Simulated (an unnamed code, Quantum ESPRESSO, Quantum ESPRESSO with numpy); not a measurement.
# RbBr: band edges in two programs, part 3 of 4

Wanted: the same band-edge quantities of RbBr from two programs at one cell.

Quantum ESPRESSO 7.5 and the unnamed code; DFT LDA, scalar-relativistic, plane waves, PseudoDojo stringent norm-conserving pseudopotentials (the session's first sound run).

So far, gap on the ground-state mesh (eV): step 2 (ground state, Quantum ESPRESSO) 4.11.

## (5) Transport from the interpolated bands, Quantum ESPRESSO

Boltzmann transport with one relaxation time: doping only moves the chemical potential, and τ drops out of the Seebeck and Hall coefficients.

This step: DFT LDA, scalar-relativistic, plane waves, PseudoDojo stringent norm-conserving pseudopotentials (Quantum ESPRESSO with numpy post-processing).

Numbers from this step:

* hole density-of-states mass at 300 K: 3.46 m_e, all valleys
* electron density-of-states mass at 300 K: 0.292 m_e, all valleys; rough where light
* gap used: 4.113 eV

Mean of the diagonal. Table of Seebeck coefficient by n-type doping:

```
n-type doping (cm^-3)  300 K (μV/K)  600 K (μV/K)  900 K (μV/K)
               1.0e17          -531          -622          -675
               1.0e18          -334          -424          -477
               3.0e18          -244          -331          -383
               1.0e19          -152          -232          -282
               3.0e19         -86.2          -150          -195
               1.0e20         -40.8         -79.6          -114
               3.0e20         -20.8         -41.8         -63.5
               1.0e21         -19.1         -38.8             -
```

Mean of the diagonal. The Seebeck coefficient by p-type doping:

```
p-type doping (cm^-3)  300 K (μV/K)  600 K (μV/K)  900 K (μV/K)
               1.0e17           857           988          1057
               1.0e18           658           789           858
               3.0e18           564           695           764
               1.0e19           461           591           660
               3.0e19           367           497           565
               1.0e20           268           395           462
               3.0e20           186           306           370
               1.0e21           119           218           272
```

Settings: bands on 16×16×16 points, 1115 star functions (5 a point), sums on 96×96×96; no shift of the gap.

## (6) Deformation potentials, Quantum ESPRESSO

Levels of different cells share no zero. Differences between bands need none; single edges are taken against the potential at the nuclei and a deep semicore band.

Numbers from this step:

| Property | Result |
| --- | --- |
| bulk modulus | 23 GPa |
| conduction volume potential | -4.963 eV, from the deepest semicore band |
| valence volume potential | -0.795 eV, from the deepest semicore band |
| C11 | 45.4 GPa |
| C12 | 11.7 GPa |
| C44 | 11.2 GPa |
| effective acoustic potentials | 4.96 eV, electrons, as the scattering model takes them: the volume part, with a shear part where a uniaxial potential or b and d were obtained; below cubic symmetry the r.m.s. over the strain directions that were run, each counted once |
| volume deformation potential of the gap | -4.168 eV, dE_gap/dlnV |
| pressure coefficient of the gap | 181.5 meV/GPa |

Central differences at +-0.01; hydro per unit volume strain; trig: xy = yz = xz; mean over a degenerate set; potential at the nuclei: smooth potential under a Gaussian of 0.2 Å, mean over atoms; neither reference gives absolute potentials. Deformation, by row:

```
strain        band  point  kx (Å⁻¹)  ky (Å⁻¹)  kz (Å⁻¹)  dE/d(strain), from the electrostatic potential at the nuclei (eV)  the same from the deepest semicore band (eV)  lowest branch less the mean (eV)  highest branch less the mean (eV)
 hydro  conduction      Γ         0         0         0                                                             -3.823                                        -4.963                                 -                                  -
 hydro     valence      M         0    -0.792    -0.792                                                              0.345                                        -0.795                                 -                                  -
    zz  conduction      Γ         0         0         0                                                             -3.816                                        -4.997                                 -                                  -
    zz     valence      M         0    -0.792    -0.792                                                              2.042                                         0.861                                 -                                  -
    zz     valence      M    -0.792    -0.792         0                                                             -3.056                                        -4.237                                 -                                  -
  trig  conduction      Γ         0         0         0                                                              0.025                                         0.016                                 -                                  -
  trig     valence      M         0    -0.792    -0.792                                                             -0.009                                        -0.018                                 -                                  -
```

One per cent more volume, by uniform scaling, moves the gap of 4.11 eV by -42 meV.

## (7) Zone-centre phonons and dielectric response, Quantum ESPRESSO

Polar scattering is set by the two dielectric constants and the longitudinal optical modes, which linear response at the zone centre gives.

This step: DFT LDA, scalar-relativistic, plane waves, PseudoDojo stringent norm-conserving pseudopotentials (Quantum ESPRESSO 7.5).

ph.in

```
phonons
 &inputph
    prefix='x',
    outdir='./tmp',
    fildyn='g.dyn',
    tr2_ph=1.0d-16,
    epsil=.true.,
 /
0.000000000 0.000000000 0.000000000
```

scf.in

```
 &control
    calculation='scf',
    prefix='x',
    outdir='./tmp',
    pseudo_dir='./pseudo',
    tprnfor=.true.,
    tstress=.true.,
 /
 &system
    ibrav=0,
    nat=2,
    ntyp=2,
    ecutwfc=76.0,
    occupations='fixed',
    nbnd=15,
 /
 &electrons
    conv_thr=1.0d-12,
    mixing_beta=0.7,
    electron_maxstep=100,
 /
ATOMIC_SPECIES
 Rb     85.4678  Rb.upf
 Br     79.9040  Br.upf
CELL_PARAMETERS angstrom
     3.966479231    0.000000000    0.000000000
     0.000000000    3.966479231    0.000000000
     0.000000000    0.000000000    3.966479231
ATOMIC_POSITIONS crystal
 Rb     0.000000000   0.000000000   0.000000000
 Br     0.500000000   0.500000000   0.500000000
K_POINTS automatic
 6 6 6 0 0 0
```

Command:

```bash
$ OMP_NUM_THREADS=1 mpirun -n 4 ph.x -nk 4 -in ph.in > ph.out
```

What it wrote:

```text
[banner, memory and clock lines left out]
Program PHONON v.7.5

     ./tmp/x.save/

     IMPORTANT: XC functional enforced from input :
     Exchange-correlation= PW
                           (   1   4   0   0   0   0   0)
     Any further DFT definition will be discarded
     Please, verify this is what you really want

     G-vector sticks info

     Reading collected, re-writing distributed wavefunctions in ./tmp/

     Number and degeneracy of irreps per q-point
       N         xq(1)         xq(2)         xq(3)   N irreps
       1   0.000000000   0.000000000   0.000000000       2
        3   3

     Calculation of q =    0.0000000   0.0000000   0.0000000

     phonons

     bravais-lattice index     =            0
     lattice parameter (alat)  =       7.4956  a.u.
     unit-cell volume          =     421.1261 (a.u.)^3
     number of atoms/cell      =            2
     number of atomic types    =            2
     kinetic-energy cut-off    =      76.0000  Ry
     charge density cut-off    =     304.0000  Ry
     convergence threshold     =      1.0E-16
     beta                      =       0.7000
     number of iterations used =            4
     Exchange-correlation= PW
                           (   1   4   0   0   0   0   0)

     celldm(1)=    7.49556  celldm(2)=    0.00000  celldm(3)=    0.00000
     celldm(4)=    0.00000  celldm(5)=    0.00000  celldm(6)=    0.00000

     crystal axes: (cart. coord. in units of alat)
               a(1) = (  1.0000  0.0000  0.0000 )
               a(2) = (  0.0000  1.0000  0.0000 )
               a(3) = (  0.0000  0.0000  1.0000 )

     reciprocal axes: (cart. coord. in units 2 pi/alat)
               b(1) = (  1.0000  0.0000  0.0000 )
               b(2) = (  0.0000  1.0000  0.0000 )
               b(3) = (  0.0000  0.0000  1.0000 )

     Atoms inside the unit cell:

     Cartesian axes

     site n.  atom      mass           positions (alat units)
        1  Rb     85.4678   tau(    1) = (    0.00000    0.00000    0.00000  )
        2  Br     79.9040   tau(    2) = (    0.50000    0.50000    0.50000  )

     Computing dynamical matrix for
                    q = (   0.0000000   0.0000000   0.0000000 )

     49 Sym.Ops. (with q -> -q+G )

     G cutoff =  432.6353  (  37561 G-vectors)     FFT grid: ( 45, 45, 45)
     number of k points=    20
                       cart. coord. in units 2pi/alat
        k(    1) = (   0.0000000   0.0000000   0.0000000), wk =   0.0092593
        k(    2) = (   0.0000000   0.0000000   0.1666667), wk =   0.0555556
        k(    3) = (   0.0000000   0.0000000   0.3333333), wk =   0.0555556
        k(    4) = (   0.0000000   0.0000000  -0.5000000), wk =   0.0277778
        k(    5) = (   0.0000000   0.1666667   0.1666667), wk =   0.1111111
        k(    6) = (   0.0000000   0.1666667   0.3333333), wk =   0.2222222
        k(    7) = (   0.0000000   0.1666667  -0.5000000), wk =   0.1111111
        k(    8) = (   0.0000000   0.3333333   0.3333333), wk =   0.1111111
        k(    9) = (   0.0000000   0.3333333  -0.5000000), wk =   0.1111111
        k(   10) = (   0.0000000  -0.5000000  -0.5000000), wk =   0.0277778
        k(   11) = (   0.1666667   0.1666667   0.1666667), wk =   0.0740741
        k(   12) = (   0.1666667   0.1666667   0.3333333), wk =   0.2222222
        k(   13) = (   0.1666667   0.1666667  -0.5000000), wk =   0.1111111
        k(   14) = (   0.1666667   0.3333333   0.3333333), wk =   0.2222222
        k(   15) = (   0.1666667   0.3333333  -0.5000000), wk =   0.2222222
        k(   16) = (   0.1666667  -0.5000000  -0.5000000), wk =   0.0555556
        k(   17) = (   0.3333333   0.3333333   0.3333333), wk =   0.0740741
        k(   18) = (   0.3333333   0.3333333  -0.5000000), wk =   0.1111111
        k(   19) = (   0.3333333  -0.5000000  -0.5000000), wk =   0.0555556
        k(   20) = (  -0.5000000  -0.5000000  -0.5000000), wk =   0.0092593

     PseudoPot. # 1 for Rb read from file:
     ./pseudo/Rb.upf
     Pseudo is Norm-conserving + core correction, Zval =  9.0
     Using radial grid of 2226 points,  6 beta functions with:
                l(1) =   0
                l(2) =   0
                l(3) =   1
                l(4) =   1
                l(5) =   2
                l(6) =   2

     PseudoPot. # 2 for Br read from file:
     ./pseudo/Br.upf
     Pseudo is Norm-conserving + core correction, Zval = 17.0
     Using radial grid of 1084 points,  6 beta functions with:
                l(1) =   0
                l(2) =   0
                l(3) =   1
                l(4) =   1
                l(5) =   2
                l(6) =   2

     Mode symmetry, O_h (m-3m)  point group:

     Electric field:
     Dielectric constant
     Born effective charges as d Force / d E

     Atomic displacements:
     There are    2 irreducible representations

     Representation     1      3 modes -  To be done

     Representation     2      3 modes -  To be done

     Alpha used in Ewald sum =   2.8000

     Electric Fields Calculation

      thresh= 1.000E-02 alpha_mix =  0.700 |ddv_scf|^2 =  1.109E-07

      thresh= 3.331E-05 alpha_mix =  0.700 |ddv_scf|^2 =  1.188E-08

      thresh= 1.090E-05 alpha_mix =  0.700 |ddv_scf|^2 =  2.997E-10

      thresh= 1.731E-06 alpha_mix =  0.700 |ddv_scf|^2 =  1.043E-11

      thresh= 3.230E-07 alpha_mix =  0.700 |ddv_scf|^2 =  7.813E-13

      thresh= 8.839E-08 alpha_mix =  0.700 |ddv_scf|^2 =  1.458E-15

      thresh= 3.819E-09 alpha_mix =  0.700 |ddv_scf|^2 =  1.489E-17

     End of electric fields calculation

          Dielectric constant in cartesian axis

          (       3.172314464       0.000000000       0.000000000 )
          (       0.000000000       3.172314464       0.000000000 )
          (       0.000000000       0.000000000       3.172314464 )

          Effective charges (d Force / dE) in cartesian axis without acoustic sum rule applied (asr)

           atom    1  Rb    Mean Z*:        1.22817
      Ex  (        1.22817        0.00000        0.00000 )
      Ey  (        0.00000        1.22817        0.00000 )
      Ez  (        0.00000        0.00000        1.22817 )
           atom    2  Br    Mean Z*:       -1.23358
      Ex  (       -1.23358        0.00000        0.00000 )
      Ey  (        0.00000       -1.23358        0.00000 )
      Ez  (        0.00000        0.00000       -1.23358 )

          Effective charges Sum: Mean:       -0.00541
             -0.00541        0.00000        0.00000
              0.00000       -0.00541        0.00000
              0.00000        0.00000       -0.00541

          Effective charges (d Force / dE) in cartesian axis with asr applied:
           atom    1  Rb    Mean Z*:        1.23087
      E*x (        1.23087        0.00000        0.00000 )
      E*y (        0.00000        1.23087        0.00000 )
      E*z (        0.00000        0.00000        1.23087 )
           atom    2  Br    Mean Z*:       -1.23087
      E*x (       -1.23087        0.00000        0.00000 )
      E*y (        0.00000       -1.23087        0.00000 )
      E*z (        0.00000        0.00000       -1.23087 )

     Representation #   1 modes #   1   2   3

     Self-consistent Calculation

      thresh= 1.000E-02 alpha_mix =  0.700 |ddv_scf|^2 =  4.725E-06

      thresh= 2.174E-04 alpha_mix =  0.700 |ddv_scf|^2 =  1.335E-06

      thresh= 1.155E-04 alpha_mix =  0.700 |ddv_scf|^2 =  1.681E-09

      thresh= 4.101E-06 alpha_mix =  0.700 |ddv_scf|^2 =  1.372E-10

      thresh= 1.171E-06 alpha_mix =  0.700 |ddv_scf|^2 =  7.261E-13

      thresh= 8.521E-08 alpha_mix =  0.700 |ddv_scf|^2 =  7.926E-15

      thresh= 8.903E-09 alpha_mix =  0.700 |ddv_scf|^2 =  8.425E-17

     End of self-consistent calculation

     Convergence has been achieved

     Representation #   2 modes #   4   5   6

     Self-consistent Calculation

      thresh= 1.000E-02 alpha_mix =  0.700 |ddv_scf|^2 =  3.128E-07

      thresh= 5.593E-05 alpha_mix =  0.700 |ddv_scf|^2 =  4.420E-08

      thresh= 2.102E-05 alpha_mix =  0.700 |ddv_scf|^2 =  4.473E-10

      thresh= 2.115E-06 alpha_mix =  0.700 |ddv_scf|^2 =  2.289E-11

      thresh= 4.785E-07 alpha_mix =  0.700 |ddv_scf|^2 =  2.183E-13

      thresh= 4.672E-08 alpha_mix =  0.700 |ddv_scf|^2 =  7.928E-16

      thresh= 2.816E-09 alpha_mix =  0.700 |ddv_scf|^2 =  8.417E-18

     End of self-consistent calculation

     Convergence has been achieved

     Number of q in the star =    1
     List of q in the star:
          1   0.000000000   0.000000000   0.000000000

          Dielectric constant in cartesian axis

          (       3.172314464       0.000000000       0.000000000 )
          (       0.000000000       3.172314464       0.000000000 )
          (       0.000000000       0.000000000       3.172314464 )

          Effective charges (d Force / dE) in cartesian axis without acoustic sum rule applied (asr)

           atom    1  Rb    Mean Z*:        1.22817
      Ex  (        1.22817        0.00000        0.00000 )
      Ey  (        0.00000        1.22817        0.00000 )
      Ez  (        0.00000        0.00000        1.22817 )
           atom    2  Br    Mean Z*:       -1.23358
      Ex  (       -1.23358        0.00000        0.00000 )
      Ey  (        0.00000       -1.23358        0.00000 )
      Ez  (        0.00000        0.00000       -1.23358 )

          Effective charges Sum: Mean:       -0.00541
             -0.00541        0.00000        0.00000
              0.00000       -0.00541        0.00000
              0.00000        0.00000       -0.00541

          Effective charges (d Force / dE) in cartesian axis with asr applied:
           atom    1  Rb    Mean Z*:        1.23087
      E*x (        1.23087        0.00000        0.00000 )
      E*y (        0.00000        1.23087        0.00000 )
      E*z (        0.00000        0.00000        1.23087 )
           atom    2  Br    Mean Z*:       -1.23087
      E*x (       -1.23087        0.00000        0.00000 )
      E*y (        0.00000       -1.23087        0.00000 )
      E*z (        0.00000        0.00000       -1.23087 )

     Diagonalizing the dynamical matrix

     q = (    0.000000000   0.000000000   0.000000000 )

 **************************************************************************
     freq (    1) =      -0.083675 [THz] =      -2.791097 [cm-1]
     freq (    2) =      -0.083675 [THz] =      -2.791097 [cm-1]
     freq (    3) =      -0.083675 [THz] =      -2.791097 [cm-1]
     freq (    4) =       2.668649 [THz] =      89.016541 [cm-1]
     freq (    5) =       2.668649 [THz] =      89.016541 [cm-1]
     freq (    6) =       2.668649 [THz] =      89.016541 [cm-1]
 **************************************************************************

     Mode symmetry, O_h (m-3m)  point group:

     freq (   1-   3) =         -2.8  [cm-1]   --> T_1u G_15  G_4- I
     freq (   4-   6) =         89.0  [cm-1]   --> T_1u G_15  G_4- I
```

This step gave:

| Item | Value |
| --- | --- |
| Γ frequencies | -2.79, -2.79, -2.79, 89.02, 89.02, 89.02 cm⁻¹ (negative: imaginary), no sum rule, no LO-TO term |
| Γ symmetry | T_1u G_15 G_4- I, T_1u G_15 G_4- I, T_1u G_15 G_4- I, T_1u G_15 G_4- I, T_1u G_15 G_4- I, T_1u G_15 G_4- I |

ε∞:

```
3.17 0.00 0.00
0.00 3.17 0.00
0.00 0.00 3.17
```

Born charge (rows field, columns displacement), before the sum rule (e), principal values of the symmetric part by kind of site:

```
atom  atoms with these values    low  middle   high   mean
 Rb1                        1   1.23    1.23   1.23   1.23
 Br2                        1  -1.23   -1.23  -1.23  -1.23
```

In full for Rb1:

```
1.23 0.00 0.00
0.00 1.23 0.00
0.00 0.00 1.23
```

Normalised displacements of the dynamical-matrix file; no sum rule. The modes at Γ (shares of kinetic energy by element, %):

```
mode  frequency (cm⁻¹)          symmetry  Rb %  Br %
   1              -2.8  T_1u G_15 G_4- I    52    48
   2              -2.8  T_1u G_15 G_4- I    52    48
   3              -2.8  T_1u G_15 G_4- I    52    48
   4              89.0  T_1u G_15 G_4- I    48    52
   5              89.0  T_1u G_15 G_4- I    48    52
   6              89.0  T_1u G_15 G_4- I    48    52
```

Displacements in mode 4 (89.0 cm⁻¹), the largest set to 1:
```
Rb1  0.00  0.93  0.00
Br2  0.00 -1.00  0.00
```

The ε∞ is isotropic, 3.17. Mean Born charge (rows field, columns displacement), before the sum rule: Rb1 1.23, Br2 -1.23 e.

## (8) Modes, infrared intensities and the static constant, Quantum ESPRESSO

The dynamical matrix is diagonalised with the sum rule, and the modes' dipoles give the ionic part of the static constant.

dynmat.in

```
 &input
    fildyn='g.dyn',
    asr='simple',
    fileig='dynmat.eig',
    lperm=.true.,
 /
```

Command:

```bash
$ dynmat.x -in dynmat.in > dynmat.out
```

What it wrote:

```text
[banner, memory and clock lines left out]
Program DYNMAT v.7.5

     Reading Dynamical Matrix from file g.dyn
     ...Force constants read
     ...epsilon and Z* read
     A direction for q was not specified:TO-LO splitting will be absent

     Polarizability (A^3 units)
     multiply by 0.580011 for Clausius-Mossotti correction
        10.787688    0.000000    0.000000
         0.000000   10.787688    0.000000
         0.000000    0.000000   10.787688

     IR activities are in (D/A)^2/amu units

# mode   [cm-1]    [THz]      IR
    1     -0.00   -0.0000    0.0000
    2     -0.00   -0.0000    0.0000
    3      0.00    0.0000    0.0000
    4     89.06    2.6699    0.8464
    5     89.06    2.6699    0.8464
    6     89.06    2.6699    0.8464

Electronic dielectric permittivity tensor (relative, adimensional)
         3.172314    0.000000    0.000000
         0.000000    3.172314    0.000000
         0.000000    0.000000    3.172314

 ... with zone-center polar mode contributions
         6.819705   -0.000000    0.000000
        -0.000000    6.819705   -0.000000
         0.000000   -0.000000    6.819705
```

This step gave:

| Item | Value |
| --- | --- |
| frequencies | 0, 0, 0, 89.06, 89.06, 89.06 cm⁻¹ |

Unit eigenvectors of the mass-weighted matrix after the sum rule; no LO-TO term. Modes at Γ, with each element's share of the kinetic energy:

```
mode  frequency (cm⁻¹)          symmetry  Rb %  Br %
   1               0.0  T_1u G_15 G_4- I    52    48
   2               0.0  T_1u G_15 G_4- I    52    48
   3               0.0  T_1u G_15 G_4- I    52    48
   4              89.1  T_1u G_15 G_4- I    48    52
   5              89.1  T_1u G_15 G_4- I    48    52
   6              89.1  T_1u G_15 G_4- I    48    52
```

Each mode apart, no LO-TO term. Lines of the infrared spectrum (strongest = 100):

```
position (cm⁻¹)  lines merged             label  IR intensity, relative
             89             3  T_1u G_15 G_4- I                     100
```

ε₀ (ions relaxed, fixed cell):

```
6.82 0.00 0.00
0.00 6.82 0.00
0.00 0.00 6.82
```

The highest mode in this list at Γ, 89.1 cm⁻¹, has its largest share on Br (52 % of the kinetic energy). The infrared spectrum is led by the line at 89 cm⁻¹ (T_1u G_15 G_4- I).

(Part 3 of 4 ends here.)

[Launcher and loader lines and one remark on files are left out of these logs.]

[Logs are printed without paths, hosts, clocks, repeated set-up lines and the standing remarks that a program may print on its own settings, such as how far it seeks lower states.]

[Hosts, paths, dates, database ids (printed as entryN), source tags and the programs' standing remarks are cut or masked in the printed files.]
